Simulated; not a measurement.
**Second-order optical response of BP**

Aim: the second-order susceptibility of BP, which has no centre of inversion.

Main program and level: unnamed code; DFT, PBE, plane-wave PAW, default files, scalar-relativistic, independent-particle optical response without local fields.

### 1. The structure

It takes space group F-43m (No. 216, cubic). The conventional cell has a = 4.538 Å, b = 4.538 Å, c = 4.538 Å, α = 90.00°, β = 90.00°, γ = 90.00°. Nearest to P lie 4 B at 1.97 Å. B has 4 P at 1.97 Å nearest. Farther neighbours are not listed.

### 2. Ground state and bands

First the ground state: is it a metal or has it a gap?

This step: DFT, PBE, plane-wave PAW, default files, scalar-relativistic, ground state.

Contents of input.yaml:

```yaml
crystal:
  lattice:
    - [0.0, 2.269, 2.269]
    - [2.269, 0.0, 2.269]
    - [2.269, 2.269, 0.0]
  atoms:
    - { symbol: P, position: [0.75, 0.75, 0.75] }
    - { symbol: B, position: [0.0, 0.0, 0.0] }
kpoints:
  mp_grid: { grid: [8, 8, 8] }
  band_path:
    path:
      - [[0.0, 0.0, 0.0], [0.5, 0.0, 0.5], [0.5, 0.25, 0.75], [0.375, 0.375, 0.75], [0.0, 0.0, 0.0], [0.5, 0.5, 0.5], [0.625, 0.25, 0.625], [0.5, 0.25, 0.75], [0.5, 0.5, 0.5], [0.375, 0.375, 0.75]]
      - [[0.625, 0.25, 0.625], [0.5, 0.0, 0.5]]
    npoints: 6
scf:
  occupations: { method: fermi_dirac, width: 0.05 }
  n_extra_bands: 6
hamiltonian:
  xc: pbe
  pseudopotentials: { kind: paw }
output:
  forces: true
  stress: true
  populations: true
  write_bands: true
  write_density: true
  write_potential: true
  elf: true
  volumetric_format: npy
```

Started as:

```
$ dft run input.yaml --threads 4 --pin off --max-ram 8192MiB --backend cpu --events-out ev --progress --plain --runs-dir out
```

Numbers of over 12 decimals in the logs are rounded to 6 here.

The log of the run:

```text
[...]
Crystal: 2 atoms, lattice volume = 23.363 Å³
Basis set: ecut = 420 eV, 459 PW (Γ), exchange–correlation on 48×48×48 points (8 copies of the dense FFT grid, shifted against one another)
Bands: 10, of which v1, the nominal top of the filled ones, is band 4 counted from 1 (3 counted from 0)
[...]
Space group: F-43m (ITA 216), of the structure as read, at distance tolerance 2.9e-5 Å
k-points: 29 of 512 (time reversal used)
[...]
preconditioner: auto → none  [insulator: Δε(μ)=1.269 eV  Ē_g=14.974 eV  σ=0.050 eV  W_gap=1.00  n_scr=0 (ndim 8)  ℏωp=21.7 eV  f_vac=0.000  D(μ)=0.00/eV (n_scr^D=0)  ε∞_Penn≈3.1]
[...]
SCF 1 converged in 6 iterations: F = -912.444578 eV  dr2 = 3.32e-8
[...]
SCF converged after 6 iterations
Free energy (F): -912.444578 eV
[...]
Fermi energy:    9.881118 eV
[...]
```

Run time: 1.3 s. Hardware: 4 threads of Intel Xeon 6975P-C (Granite Rapids), shared host; peak memory 0.35 GiB; 1.9 s of CPU time.

Read-outs, printed or worked out from the files:

| Item | Value |
| --- | --- |
| free energy | -912.4446 eV |
| Fermi energy | 9.881 eV |
| gap by band count | 1.273 eV |
| electrons | 8 |
| symmetry operations | 24 |
| pressure | 1.147 GPa |
| volume | 23.36 Å³ |
| gap on the path | 1.239 eV |
| least direct gap on the path | 3.404 eV |

There is a gap, 1.24 eV on the path. The cell is left with a pressure of 1.1 GPa, as it stands unrelaxed at this level.

### 3. Spectrum

With the density converged, the vertical transitions are summed over the zone.

This step: DFT, PBE, plane-wave PAW, default files, scalar-relativistic, independent-particle optical response without local fields.

input.yaml, the sections that differ from step 2:

```yaml
kpoints:
  mp_grid: { grid: [8, 8, 8] }
scf:
  occupations: { method: fixed }
output:
  optics:
    e_range: [0, 20]
    de: 0.05
    sigma: 0.1
    nscf_kmesh: { grid: [10, 10, 10] }
    bands: { spectra_wanted_up_to: 20 }
# crystal, hamiltonian: as in step 2
```

The log of the run:

```text
[...]
Crystal: 2 atoms, lattice volume = 23.363 Å³
Basis set: ecut = 420 eV, 459 PW (Γ)
Bands: 8, of which v1, the nominal top of the filled ones, is band 4 counted from 1 (3 counted from 0)
Symmetry: 24 space group operations
[...]
k-points: 29 of 512 (time reversal used)
[...]
SCF iter   1: F=—  HF=-912.444479 eV  |F-HF|=—  |Δ(HF+E_count)|=         —  Δρ=1.51e-3  dr2=4.72e-4  ethr=1.77e-3  ⟨swp⟩=5.2  Hψ=1705  notcnv=0  defer=54
[...]
SCF iter   8: F=-912.444574 eV  HF=-912.444574 eV  |F-HF|=1.36e-12  |Δ(HF+E_count)|=  2.26e-10  Δρ=8.48e-8  dr2=2.06e-12  ethr=1.00e-12  ⟨swp⟩=5.7  Hψ=1335  notcnv=0
SCF 1 converged in 8 iterations: F = -912.444574 eV  dr2 = 2.06e-12
[...]
NSCF: frozen V_eff on 47 k-points
[...]
output.optics: what the bands over the 17 summed would add to eps1, eps2 and the energy-loss function is held between a lower and an upper bound (7 Lanczos steps). eps1, eps2 and their loss function (loss_summed_bands) are given on every row as the summed bands alone make them. Along an axis, on a row where the two bounds hold the loss function to about 1 % of the greater of itself and 0.5 % of |1/eps|, its cell (loss_completed) is given, with the completed eps1 and eps2 that it is formed of (a cell that is left empty reads nan in the table and null in the record). The two bounds hold it so along every axis on all 401 rows up to 20.000 eV. [rest of the remark cut]
SCF converged after 8 iterations
Free energy (F): -912.444574 eV
[...]
Internal energy: -912.444574 eV  (E = F + TS)
E sigma→0 (E₀):  -912.444574 eV
Fermi energy:    9.265197 eV
[...]
--- Band table (eV; the first three rows and the last of 29) ---
[...]
```

Elapsed: 1.6 s, on 4 threads; peak memory 0.52 GiB; 5.5 s of CPU time.

Read-outs, printed or worked out from the files:

```
electronic dielectric constant ε∞, mean over x, y and z (by symmetry where fewer were run)                                                          : 9.493
absorption onset, first axis (α over 10⁴ cm⁻¹, or the direct gap if that lies higher)                                                               : 3.404 eV
main peak of Im epsilon, first axis                                                                                                                 : 5.839 eV
photocurrent from vertical transitions in a film 500 nm thick on a perfect mirror (two passes), AM1.5G, no front reflection, all carriers collected : 0.5940 mA/cm²
least direct gap on the mesh                                                                                                                        : 3.404 eV
bands summed                                                                                                                                        : 17
spectra valid up to                                                                                                                                 : 26.91 eV
program's estimate of the k-sum error in Im epsilon                                                                                                 : 0.25 %
electrons in the f-sum                                                                                                                              : 6.963
```

The Im ε, any direction has structure finer than the step of the table below, so its rows give means over 1 eV, whole bins alone (the curve runs from 0 to 20 eV). Peaks (eV: height): 5.8: 49.8.

Im ε, any direction against photon energy; means over each step:

photon energy (eV), Im ε, any direction and a bar:
```
        2        0.0 
        3        0.2 
        4        4.9 #####
        5       11.8 ###########
        6       31.7 ##############################
        7       13.0 ############
        8        7.5 #######
        9        4.8 ####
       10        3.0 ###
       11        2.3 ##
       12        1.7 ##
       13        1.2 #
       14        1.0 #
       15        0.7 #
       16        0.6 #
       17        0.4 
       18        0.4 
       19        0.3
```

### 4. Second-order susceptibility

Perturbation theory gives the static χ(2) as a third derivative of the energy, with local fields and without empty bands; it vanishes with a centre of inversion.

This step: DFT, PBE, plane-wave PAW, default files, scalar-relativistic, static second-order response by perturbation theory.

input.yaml, the sections that differ from step 3:

```yaml
dielectric:
  raman: true
# crystal, kpoints, scf, hamiltonian: as in step 3
# output: removed
```

The log of the run:

```text
[...]
Crystal: 2 atoms, lattice volume = 23.363 Å³
Basis set: ecut = 420 eV, 459 PW (Γ), exchange–correlation on 48×48×48 points (8 copies of the dense FFT grid, shifted against one another)
Bands: 8, of which v1, the nominal top of the filled ones, is band 4 counted from 1 (3 counted from 0)
[...]
k-points: 95 of 512 (irreducible under 4 space group operations, time reversal used)
[...]
SCF 1 converged in 8 iterations: F = -912.444578 eV  dr2 = 2.30e-12
[...]
DFPT response loops at Γ: preconditioner auto → none (the input reference at scf.mixing.eps_inf says where Resta's filter doesn't serve); β = 0.50; Broyden in place of MSR1
[...]
Bands: 5, of which v1, the nominal top of the filled ones, is band 4 counted from 1 (3 counted from 0)
k-points: 110
[...]
SCF 1 converged in 5 iterations: F = -912.447202 eV  dr2 = 4.16e-12
[...]
SCF converged after 8 iterations
Free energy (F): -912.444578 eV
[...]
Fermi energy:    9.265197 eV
[...]
ε∞ (high-frequency dielectric tensor):
[...]
solved inside a basis spanned on kpoints, on 10×10×10 k-points transformed towards the longest dipole: ε∞ is read to err by 2.9e-2, Z* by 5.5e-3 e (field_mesh: kpoints solves on kpoints); Z* is corrected for what the basis lacks
[...]
```

Run time: 10 s. Hardware: 4 threads; peak memory 0.63 GiB.

This step gave:

| Quantity | Value |
| --- | --- |
| largest chi(2) component at low energy | 24.53 pm/V |

Static second-order susceptibility; symmetry ties some of these components together. Chi2, by row:

```csv
component,χ(2) (pm/V),d (pm/V)
xyz,24.53,12.26
```

### 5. Outcome

```yaml
gap_on_the_path: 1.24 eV
least_direct_gap_on_the_path: 3.40 eV
electronic_dielectric_constant_eps_infinity_mean_over_x_y_and_z_by_symmetry_where_fewer_were_run_independent_particles: 9.49
absorption_onset_first_axis_alpha_over_1e4_cm_minus1_or_the_direct_gap_if_that_lies_higher: 3.40 eV
main_peak_of_im_epsilon_first_axis: 5.84 eV
photocurrent_from_vertical_transitions_in_a_film_500_nm_thick_on_a_perfect_mirror_two_passes_am1p5g_no_front_reflection_all_carriers_collected: 0.594 mA/cm²
largest_chi_2_component_at_low_energy_second_order_susceptibility: 24.5 pm/V
```

In words: The largest component at low energy is 24.5 pm/V. In the base spectrum excitons and phonon-assisted transitions are missing, and so are local fields; PBE gaps are as a rule too small, which pulls the onset down and ε∞ up. In the base run ε includes the program's bounded estimate of what the bands above those summed add.

[Logs are printed without paths, hosts, clocks, repeated set-up lines and the standing remarks that a program may print on its own settings, such as how far it seeks lower states.]

[Hosts, paths, dates, database ids (printed as entryN), source tags and the programs' standing remarks are cut or masked in the printed files.]
